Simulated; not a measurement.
## 25Mg NMR of paramagnetic MgV2O5

Wanted: contact shifts and dipolar anisotropies of 25Mg and 17O in paramagnetic MgV2O5 at 340 K.

Program: an electronic-structure code. Level of theory: DFT, PBEsol+U, plane-wave PAW, default files (PAW set soft_2), collinear spin, scalar-relativistic. Results are calculated unless marked as measured.

## (1) Starting point

Symmetry: Cmcm, No. 63, orthorhombic system. The conventional cell has a = 3.725 Å, b = 10.195 Å, c = 11.210 Å, α = 90.00°, β = 90.00°, γ = 90.00°. V has 5 O at 1.63 to 2.00 Å nearest. Nearest to Mg lie 6 O at 2.07 to 2.35 Å. Nearest to O lie 1 V at 1.63 Å and 1 Mg at 2.07 Å. Nearest to O lie 3 V at 1.97 to 1.98 Å and 1 Mg at 2.35 Å. Nearest to O lie 2 V at 2.00 Å and 2 Mg at 2.07 Å. Farther neighbours and most contacts between anions are not listed.

The cell is a computed entry of the Materials Project; it need not be the form that is stable at ambient conditions. The atoms were relaxed beforehand at this level of theory at fixed cell, with all moments parallel.

## (2) The ferromagnetic state

With all V moments parallel, the spin density at each nucleus is that of the fully magnetised paramagnet. A Hubbard U holds the open shell closer to the ion than the plain functional does, which changes how much spin reaches the ligands.

The input, input.yaml:

```yaml
crystal:
  lattice:
    - [1.862401, -5.097647, 0.0]
    - [1.862401, 5.097647, 0.0]
    - [0.0, 0.0, 11.210488]
  atoms:
    - { symbol: V, position: [0.7961787147, 0.2038212853, 0.9021492346], spin: 1.0 }
    - { symbol: V, position: [0.2038212853, 0.7961787147, 0.0978507654], spin: 1.0 }
    - { symbol: V, position: [0.2038212853, 0.7961787147, 0.4021492346], spin: 1.0 }
    - { symbol: V, position: [0.7961787147, 0.2038212853, 0.5978507654], spin: 1.0 }
    - { symbol: Mg, position: [0.8940136859, 0.1059863141, 0.25] }
    - { symbol: Mg, position: [0.1059863141, 0.8940136859, 0.75] }
    - { symbol: O, position: [0.047721096, 0.952278904, 0.1293147559] }
    - { symbol: O, position: [0.952278904, 0.047721096, 0.8706852441] }
    - { symbol: O, position: [0.047721096, 0.952278904, 0.3706852441] }
    - { symbol: O, position: [0.952278904, 0.047721096, 0.6293147559] }
    - { symbol: O, position: [0.7655978864, 0.2344021136, 0.424052647] }
    - { symbol: O, position: [0.2344021136, 0.7655978864, 0.575947353] }
    - { symbol: O, position: [0.2344021136, 0.7655978864, 0.924052647] }
    - { symbol: O, position: [0.7655978864, 0.2344021136, 0.075947353] }
    - { symbol: O, position: [0.6945468576, 0.3054531424, 0.75] }
    - { symbol: O, position: [0.3054531424, 0.6945468576, 0.25] }
magnetization:
  spin_polarized: true
kpoints:
  mp_grid: { grid: [6, 6, 2] }
scf:
  lower_state_search: "off"
  occupations: { method: fermi_dirac, width: 0.02 }
hamiltonian:
  xc: pbesol
  hubbard: [{ species: V, l: d, u_eff: 3.25 }]
output:
  efg:
    contact_densities: true
    quadrupole_moments_barn: { V: -0.052, Mg: 0.1994, O: -0.02558 }
  forces: false
  write_density: true
  write_potential: true
  elf: true
  volumetric_format: npy
```

On the command line:

```bash
$ dft run input.yaml --threads 4 --pin off --max-ram 8192MiB --backend cpu --events-out ev --progress --plain --runs-dir out
```

Numbers of over 12 decimals in the logs are rounded to 6 here.

The program printed:

```text
[a pick of lines, long numbers rounded; other set-up, energy and force rows are left out]
Functional definition: PBEsol
Crystal: 16 atoms, lattice volume = 212.862 Å³
Basis set: ecut = 420 eV, 4163 PW (Γ)
Symmetry: 8 space group operations
Magnetic group: BNS 63.457 (UNI 555), of the structure as read, at distance tolerance 6.0e-5 Å
k-points: 26 of 72
Functional: x = pbesol(κ = 0.804, μ = 0.123457), c = pbesol(β = 0.046)
SCF iter   1: F=—  HF=-20976.557532 eV  |F-HF|=—  |Δ(HF+E_count)|=         —  Δρ=6.24e-2 (↑6.24e-2 ↓3.64e-2)  dr2=2.28e1  dr2_m=1.17e0  M=4.000 μB ∫|m|=6.067 μB  β_m=1.00  ethr=3.10e-3  ⟨swp⟩=6.0  Hψ=16151  notcnv=0  defer=38
preconditioner: auto → Resta (q_TF=auto, 2.519 Å⁻¹)  ε∞=7.0  [insulator: Δε(μ)=0.393 eV  Ē_g=9.557 eV  σ=0.020 eV  W_gap=1.00  n_scr=56 (ndim 8)  ℏωp=23.3 eV  f_vac=0.070  D(μ)=0.00/eV (n_scr^D=0)  ε∞_Penn≈7.0]
SCF iter   2: F=—  HF=-20975.863529 eV  |F-HF|=—  |Δ(HF+E_count)|=   6.94e-1  Δρ=2.84e-2 (↑2.84e-2 ↓2.37e-2)  dr2=5.28e0  dr2_m=4.50e-2  M=4.000 μB ∫|m|=5.770 μB  β_m=0.30  ethr=3.10e-3  ⟨swp⟩=2.9  Hψ=8464  notcnv=0  defer=552
SCF iter   3: F=—  HF=-20976.072175 eV  |F-HF|=—  |Δ(HF+E_count)|=   2.09e-1  Δρ=1.88e-2 (↑1.88e-2 ↓1.61e-2)  dr2=2.87e0  dr2_m=2.29e-2  M=4.000 μB ∫|m|=5.794 μB  β_m=0.30  ethr=3.10e-3  ⟨swp⟩=2.3  Hψ=5542  notcnv=0  defer=552
SCF iter   4: F=—  HF=-20975.858110 eV  |F-HF|=—  |Δ(HF+E_count)|=   2.14e-1  Δρ=8.13e-3 (↑7.54e-3 ↓8.13e-3)  dr2=3.96e-1  dr2_m=1.67e-2  M=4.000 μB ∫|m|=5.667 μB  β_m=0.30  ethr=2.17e-3  ⟨swp⟩=2.4  Hψ=8186  notcnv=0  defer=557
SCF iter   5: F=—  HF=-20976.097007 eV  |F-HF|=—  |Δ(HF+E_count)|=   2.39e-1  Δρ=7.95e-3 (↑7.95e-3 ↓4.17e-3)  dr2=2.94e-1  dr2_m=2.01e-2  M=4.000 μB ∫|m|=5.492 μB  β_m=0.30  ethr=3.00e-4  ⟨swp⟩=2.3  Hψ=6220  notcnv=0  defer=619
SCF iter   6: F=—  HF=-20976.211596 eV  |F-HF|=—  |Δ(HF+E_count)|=   1.15e-1  Δρ=3.67e-3 (↑3.67e-3 ↓2.94e-3)  dr2=4.71e-2  dr2_m=1.08e-2  M=4.000 μB ∫|m|=5.467 μB  β_m=0.30  ethr=2.23e-4  ⟨swp⟩=2.2  Hψ=5520  notcnv=0  defer=626
SCF iter   7: F=—  HF=-20976.298110 eV  |F-HF|=—  |Δ(HF+E_count)|=   8.65e-2  Δρ=3.09e-3 (↑1.41e-3 ↓3.09e-3)  dr2=2.15e-2  dr2_m=6.46e-3  M=4.000 μB ∫|m|=5.436 μB  β_m=0.30  ethr=3.57e-5  ⟨swp⟩=2.2  Hψ=6203  notcnv=0  defer=630
SCF iter   8: F=—  HF=-20976.343021 eV  |F-HF|=—  |Δ(HF+E_count)|=   4.49e-2  Δρ=2.96e-3 (↑2.96e-3 ↓1.06e-3)  dr2=1.16e-2  dr2_m=6.88e-3  M=4.000 μB ∫|m|=5.362 μB  β_m=0.30  ethr=1.63e-5  ⟨swp⟩=2.5  Hψ=6957  notcnv=0  defer=630
SCF iter   9: F=—  HF=-20976.361206 eV  |F-HF|=—  |Δ(HF+E_count)|=   1.82e-2  Δρ=1.67e-3 (↑1.67e-3 ↓1.42e-3)  dr2=5.77e-4  dr2_m=4.47e-3  M=4.000 μB ∫|m|=5.333 μB  β_m=0.30  ethr=8.76e-6  ⟨swp⟩=2.1  Hψ=5602  notcnv=0  defer=630
SCF iter  10: F=—  HF=-20976.371999 eV  |F-HF|=—  |Δ(HF+E_count)|=   1.08e-2  Δρ=1.34e-3 (↑1.26e-3 ↓1.34e-3)  dr2=1.30e-4  dr2_m=3.24e-3  M=4.000 μB ∫|m|=5.300 μB  β_m=0.30  ethr=4.37e-7  ⟨swp⟩=2.1  Hψ=7129  notcnv=0  defer=630
[...]
SCF iter  12: F=—  HF=-20976.385437 eV  |F-HF|=—  |Δ(HF+E_count)|=   8.03e-3  Δρ=1.05e-3 (↑3.67e-4 ↓1.05e-3)  dr2=4.02e-3  dr2_m=2.79e-4  M=4.000 μB ∫|m|=5.166 μB  β_m=0.56  ethr=9.84e-8  ⟨swp⟩=3.1  Hψ=9150  notcnv=0  defer=628
SCF iter  13: F=—  HF=-20976.385037 eV  |F-HF|=—  |Δ(HF+E_count)|=   4.00e-4  Δρ=4.49e-4 (↑4.49e-4 ↓2.44e-4)  dr2=1.31e-4  dr2_m=2.28e-4  M=4.000 μB ∫|m|=5.142 μB  β_m=0.78  ethr=9.84e-8  ⟨swp⟩=2.4  Hψ=8028  notcnv=0  defer=632
SCF iter  14: F=—  HF=-20976.385331 eV  |F-HF|=—  |Δ(HF+E_count)|=   2.93e-4  Δρ=1.28e-4 (↑1.17e-4 ↓1.28e-4)  dr2=7.54e-5  dr2_m=8.35e-6  M=4.000 μB ∫|m|=5.109 μB  β_m=0.68  ethr=9.84e-8  ⟨swp⟩=2.2  Hψ=6489  notcnv=0  defer=632
SCF iter  15: F=—  HF=-20976.385267 eV  |F-HF|=—  |Δ(HF+E_count)|=   6.35e-5  Δρ=4.74e-5 (↑4.74e-5 ↓3.31e-5)  dr2=7.47e-6  dr2_m=1.19e-6  M=4.000 μB ∫|m|=5.102 μB  β_m=0.69  ethr=5.71e-8  ⟨swp⟩=2.0  Hψ=6265  notcnv=0  defer=632
SCF iter  16: F=—  HF=-20976.385269 eV  |F-HF|=—  |Δ(HF+E_count)|=   1.55e-6  Δρ=2.21e-5 (↑2.21e-5 ↓8.90e-6)  dr2=4.97e-7  dr2_m=3.29e-7  M=4.000 μB ∫|m|=5.101 μB  β_m=0.84  ethr=5.66e-9  ⟨swp⟩=2.0  Hψ=5665  notcnv=0  defer=632
SCF iter  17: F=—  HF=-20976.385271 eV  |F-HF|=—  |Δ(HF+E_count)|=   1.94e-6  Δρ=1.27e-5 (↑1.27e-5 ↓9.70e-6)  dr2=6.77e-7  dr2_m=4.20e-8  M=4.000 μB ∫|m|=5.101 μB  β_m=0.81  ethr=3.76e-10  ⟨swp⟩=2.2  Hψ=7071  notcnv=0  defer=632
SCF iter  18: F=-20976.385271 eV  HF=-20976.385271 eV  |F-HF|=4.15e-8  |Δ(HF+E_count)|=   1.49e-7  Δρ=5.33e-6 (↑5.33e-6 ↓3.83e-6)  dr2=8.68e-8  dr2_m=1.76e-8  M=4.000 μB ∫|m|=5.101 μB  β_m=0.89  ethr=7.58e-11  ⟨swp⟩=7.7  Hψ=16872  notcnv=0
iter 19 met the thresholds in force, and the SCF goes on: an eigenvalue changes by 0.22 meV, over its tolerance of 0.07 meV (output.eigenvalues, Limitations)
SCF iter  19: F=-20976.385271 eV  HF=-20976.385271 eV  |F-HF|=1.65e-8  |Δ(HF+E_count)|=   6.04e-8  Δρ=2.38e-6 (↑2.38e-6 ↓1.27e-6)  dr2=2.01e-8  dr2_m=2.30e-9  M=4.000 μB ∫|m|=5.101 μB  β_m=0.92  ethr=6.58e-11  ⟨swp⟩=1.0  Hψ=10990  notcnv=0
SCF iter  20: F=-20976.385271 eV  HF=-20976.385271 eV  |F-HF|=2.23e-9  |Δ(HF+E_count)|=   2.28e-9  Δρ=8.65e-7 (↑8.65e-7 ↓4.65e-7)  dr2=2.79e-9  dr2_m=2.13e-10  M=4.000 μB ∫|m|=5.101 μB  ethr=1.52e-11  ⟨swp⟩=1.1  Hψ=11395  notcnv=0
SCF 1 converged in 20 iterations: F = -20976.385271 eV  dr2 = 2.79e-9
SCF converged after 20 iterations
an eigenvalue changed by more than its tolerance at an iteration that met the thresholds in force, so the SCF went on 1 time: the last check found none over its tolerance
Magnetization: 4.0000 μB (68.0000 up, 64.0000 down)
Absolute magnetization: 5.1093 μB (∫|ρ↑−ρ↓|, with the PAW one-centre terms)
Per-site moments (μB) at R_I (Å): [(0.716300, 0.672419), (0.716300, 0.672419), (0.716300, 0.672419), (0.716300, 0.672419), (0.00210629, 0.853762), (0.00210629, 0.853762), (-0.083392, 0.672419), (-0.083392, 0.672419), (-0.083392, 0.672419), (-0.083392, 0.672419), (-0.011038, 0.813924), (-0.011038, 0.813924), (-0.011038, 0.813924), (-0.011038, 0.813924), (0.00367834, 0.823239), (0.00367834, 0.823239)]
Free energy (F): -20976.385271 eV
Fermi energy:    6.924979 eV
--- PAW observables at the nuclei: V_zz in 10²¹ V/m², potentials from the cell's mean, atoms counted from 1 ---
  atom   1  V  V_zz =    +7.002965   η = 0.1637   by run symmetry: allowed   C_q = -8.8052 MHz
            electrostatic potential = -2685.859367 V   contact ρ = 65846.788139 e/Å³   contact ρ_s (e/Å³): all electrons -0.830684, valence +1.016531
  atom   2  V  V_zz =    +7.002965   η = 0.1637   by run symmetry: allowed   C_q = -8.8052 MHz
            electrostatic potential = -2685.859367 V   contact ρ = 65846.788139 e/Å³   contact ρ_s (e/Å³): all electrons -0.830684, valence +1.016531
  atom   3  V  V_zz =    +7.002965   η = 0.1637   by run symmetry: allowed   C_q = -8.8052 MHz
            electrostatic potential = -2685.859367 V   contact ρ = 65846.788139 e/Å³   contact ρ_s (e/Å³): all electrons -0.830684, valence +1.016531
  atom   4  V  V_zz =    +7.002965   η = 0.1637   by run symmetry: allowed   C_q = -8.8052 MHz
            electrostatic potential = -2685.859367 V   contact ρ = 65846.788139 e/Å³   contact ρ_s (e/Å³): all electrons -0.830684, valence +1.016531
  atom   5  Mg V_zz =    +0.766033   η = 0.7996   by run symmetry: allowed   C_q = +3.6934 MHz
            electrostatic potential = -1100.911919 V   contact ρ = 7761.413820 e/Å³   contact ρ_s (e/Å³): all electrons +0.187844, valence +0.186543
  atom   6  Mg V_zz =    +0.766033   η = 0.7996   by run symmetry: allowed   C_q = +3.6934 MHz
            electrostatic potential = -1100.911919 V   contact ρ = 7761.413820 e/Å³   contact ρ_s (e/Å³): all electrons +0.187844, valence +0.186543
  atom   7  O  V_zz =    -1.080537   η = 0.6862   by run symmetry: allowed   C_q = +0.6683 MHz
            electrostatic potential = -620.403705 V   contact ρ = 2145.797279 e/Å³   contact ρ_s (e/Å³): all electrons -0.107005, valence -0.277999
  atom   8  O  V_zz =    -1.080537   η = 0.6862   by run symmetry: allowed   C_q = +0.6683 MHz
            electrostatic potential = -620.403705 V   contact ρ = 2145.797279 e/Å³   contact ρ_s (e/Å³): all electrons -0.107005, valence -0.277999
  atom   9  O  V_zz =    -1.080537   η = 0.6862   by run symmetry: allowed   C_q = +0.6683 MHz
            electrostatic potential = -620.403705 V   contact ρ = 2145.797279 e/Å³   contact ρ_s (e/Å³): all electrons -0.107005, valence -0.277999
  atom  10  O  V_zz =    -1.080537   η = 0.6862   by run symmetry: allowed   C_q = +0.6683 MHz
            electrostatic potential = -620.403705 V   contact ρ = 2145.797279 e/Å³   contact ρ_s (e/Å³): all electrons -0.107005, valence -0.277999
  atom  11  O  V_zz =    -2.906149   η = 0.7897   by run symmetry: allowed   C_q = +1.7975 MHz
            electrostatic potential = -620.140394 V   contact ρ = 2142.907326 e/Å³   contact ρ_s (e/Å³): all electrons -0.154043, valence -0.174055
  atom  12  O  V_zz =    -2.906149   η = 0.7897   by run symmetry: allowed   C_q = +1.7975 MHz
            electrostatic potential = -620.140394 V   contact ρ = 2142.907326 e/Å³   contact ρ_s (e/Å³): all electrons -0.154043, valence -0.174055
  atom  13  O  V_zz =    -2.906149   η = 0.7897   by run symmetry: allowed   C_q = +1.7975 MHz
            electrostatic potential = -620.140394 V   contact ρ = 2142.907326 e/Å³   contact ρ_s (e/Å³): all electrons -0.154043, valence -0.174055
  atom  14  O  V_zz =    -2.906149   η = 0.7897   by run symmetry: allowed   C_q = +1.7975 MHz
            electrostatic potential = -620.140394 V   contact ρ = 2142.907326 e/Å³   contact ρ_s (e/Å³): all electrons -0.154043, valence -0.174055
  atom  15  O  V_zz =    -4.205100   η = 0.5139   by run symmetry: allowed   C_q = +2.6009 MHz
            electrostatic potential = -620.411626 V   contact ρ = 2142.313471 e/Å³   contact ρ_s (e/Å³): all electrons -0.073714, valence -0.067453
  atom  16  O  V_zz =    -4.205100   η = 0.5139   by run symmetry: allowed   C_q = +2.6009 MHz
            electrostatic potential = -620.411626 V   contact ρ = 2142.313471 e/Å³   contact ρ_s (e/Å³): all electrons -0.073714, valence -0.067453
--- Band table (eV; the first three rows and the last of 52) ---
  k-point 0 ↑: bands = ["-67.6093", "-67.6093", "-58.9970", "-58.9954", "-58.9813", "-58.9793", "-34.5666", "-34.5666", "-34.5626", "-34.5626", "-34.5455", "-34.5455", "-33.3692", "-33.3658", "-33.3373", "-33.3342", "-32.8270", "-32.8202", "-32.8185", "-32.7962", "-32.7660", "-32.7642", "-32.7638", "-32.7323", "-12.5189", "-12.2702", "-11.8325", "-11.4537", "-11.2456", "-11.1645", "-11.1286", "-11.0656", "-10.8872",  [...]
  k-point 1 ↑: bands = ["-67.6093", "-67.6093", "-58.9962", "-58.9962", "-58.9802", "-58.9802", "-34.5666", "-34.5666", "-34.5626", "-34.5626", "-34.5455", "-34.5455", "-33.3676", "-33.3676", "-33.3357", "-33.3357", "-32.8193", "-32.8193", "-32.8152", "-32.8152", "-32.7651", "-32.7651", "-32.7444", "-32.7444", "-12.4199", "-12.4199", "-11.6330", "-11.6330", "-11.1905", "-11.1905", "-11.1009", "-11.1009", "-10.8541",  [...]
  k-point 2 ↑: bands = ["-67.6094", "-67.6093", "-58.9958", "-58.9943", "-58.9822", "-58.9803", "-34.5666", "-34.5666", "-34.5625", "-34.5625", "-34.5469", "-34.5469", "-33.3667", "-33.3634", "-33.3388", "-33.3357", "-32.8340", "-32.8330", "-32.8295", "-32.8094", "-32.7673", "-32.7587", "-32.7584", "-32.7300", "-12.3883", "-12.1526", "-11.7492", "-11.4228", "-11.2390", "-11.1991", "-11.1297", "-11.0670", "-10.8872",  [...]
  k-point 25 ↓: bands = ["-67.6073", "-67.6073", "-57.9392", "-57.9392", "-57.9226", "-57.9226", "-34.5651", "-34.5651", "-34.5610", "-34.5610", "-34.5420", "-34.5420", "-32.8569", "-32.8569", "-32.8235", "-32.8235", "-31.5155", "-31.5155", "-31.5077", "-31.5077", "-31.4584", "-31.4584", "-31.4334", "-31.4334", "-12.3209", "-12.3209", "-11.5573", "-11.5573", "-11.3326", "-11.3326", "-11.1671", "-11.1671", "-10.9965", [...]
Occupation matrices written to <dir>
```

Wall time 32 s (4 threads of Arm Neoverse V2, shared host); peak memory 1.3 GiB; 2.1 min of CPU time.

The cell holds 4.00 μB on 4 V, so S = 0.50. The contact field is B = (2μ₀/3) μB ρ_s, 7.769 T for 1 e/Å³, and A_iso = γB/(2πS) sums over all ions. The valence part leaves out the polarisation of the shells that the files keep in the core (H has none; for Li and Na most or all inner electrons count as valence):

```
site  atom  atoms in cell                                                  links to V  field (T)  valence part (T)  A_iso (MHz)
  Mg     5              2  8 V through links of 94 to 103° (8), 137° (2) and 152° (2)       1.46              1.45        -7.61
O(1)     7              4                                     bonded to 1 V at 1.63 Å     -0.831             -2.16         9.60
O(2)    11              4                                     bonded to 3 V at 1.97 Å      -1.20             -1.35         13.8
O(3)    15              2                                     bonded to 2 V at 2.00 Å     -0.573            -0.524         6.61
```

Spin density in the bc plane of the conventional cell at fractional x = 0.500, with atoms of V and Mg and O within 0.2 Å of it.

Ten even steps from '0' (-0.1 e/Å³) to '9' (1.2 e/Å³), each cell a mean:
```
11111111111111111111111111111
11111112651100011111000111111
11111112861100001111110111111
11111111211000011111111111111
11111001111100111111111111111
11110000111111111111111111111
11110000111111111111111111111
11111111111100011111111111111
11111111431000001111111111111
11111112971100011111110111111
11111111331110111111011111111
11111111111111111111111111111
11111111111111111111111111111
11111100011111100113731111111
11111100111111000013951111111
11111111111111000011211111111
11111111111111100111111001111
11111111111111111111110001111
11111111111111111111110001111
11111111111111100011111111111
11111111111111000011431111111
11111100111111000013951111111
11111111001111101112421111111
11111111111111111111111111111
```
Columns run along b (10.2 Å), rows up along c (11.2 Å), edges of the conventional cell, whose origin can differ from the input's. Atoms in or near the plane, at fractional coordinates: V at (0.70, 0.40), V at (0.30, 0.60), V at (0.30, 0.90), V at (0.70, 0.10), Mg at (0.61, 0.75), Mg at (0.39, 0.25), O at (0.45, 0.63), O at (0.55, 0.37), O at (0.45, 0.87), O at (0.55, 0.13), O at (0.73, 0.92), O at (0.27, 0.08), O at (0.27, 0.42), O at (0.73, 0.58) and more.

(Continued in part 2 of 2.)

[Logs are printed without paths, hosts, clocks, repeated set-up lines and the standing remarks that a program may print on its own settings, such as how far it seeks lower states.]

[Hosts, paths, dates, database ids (printed as entryN), source tags and the programs' standing remarks are cut or masked in the printed files.]
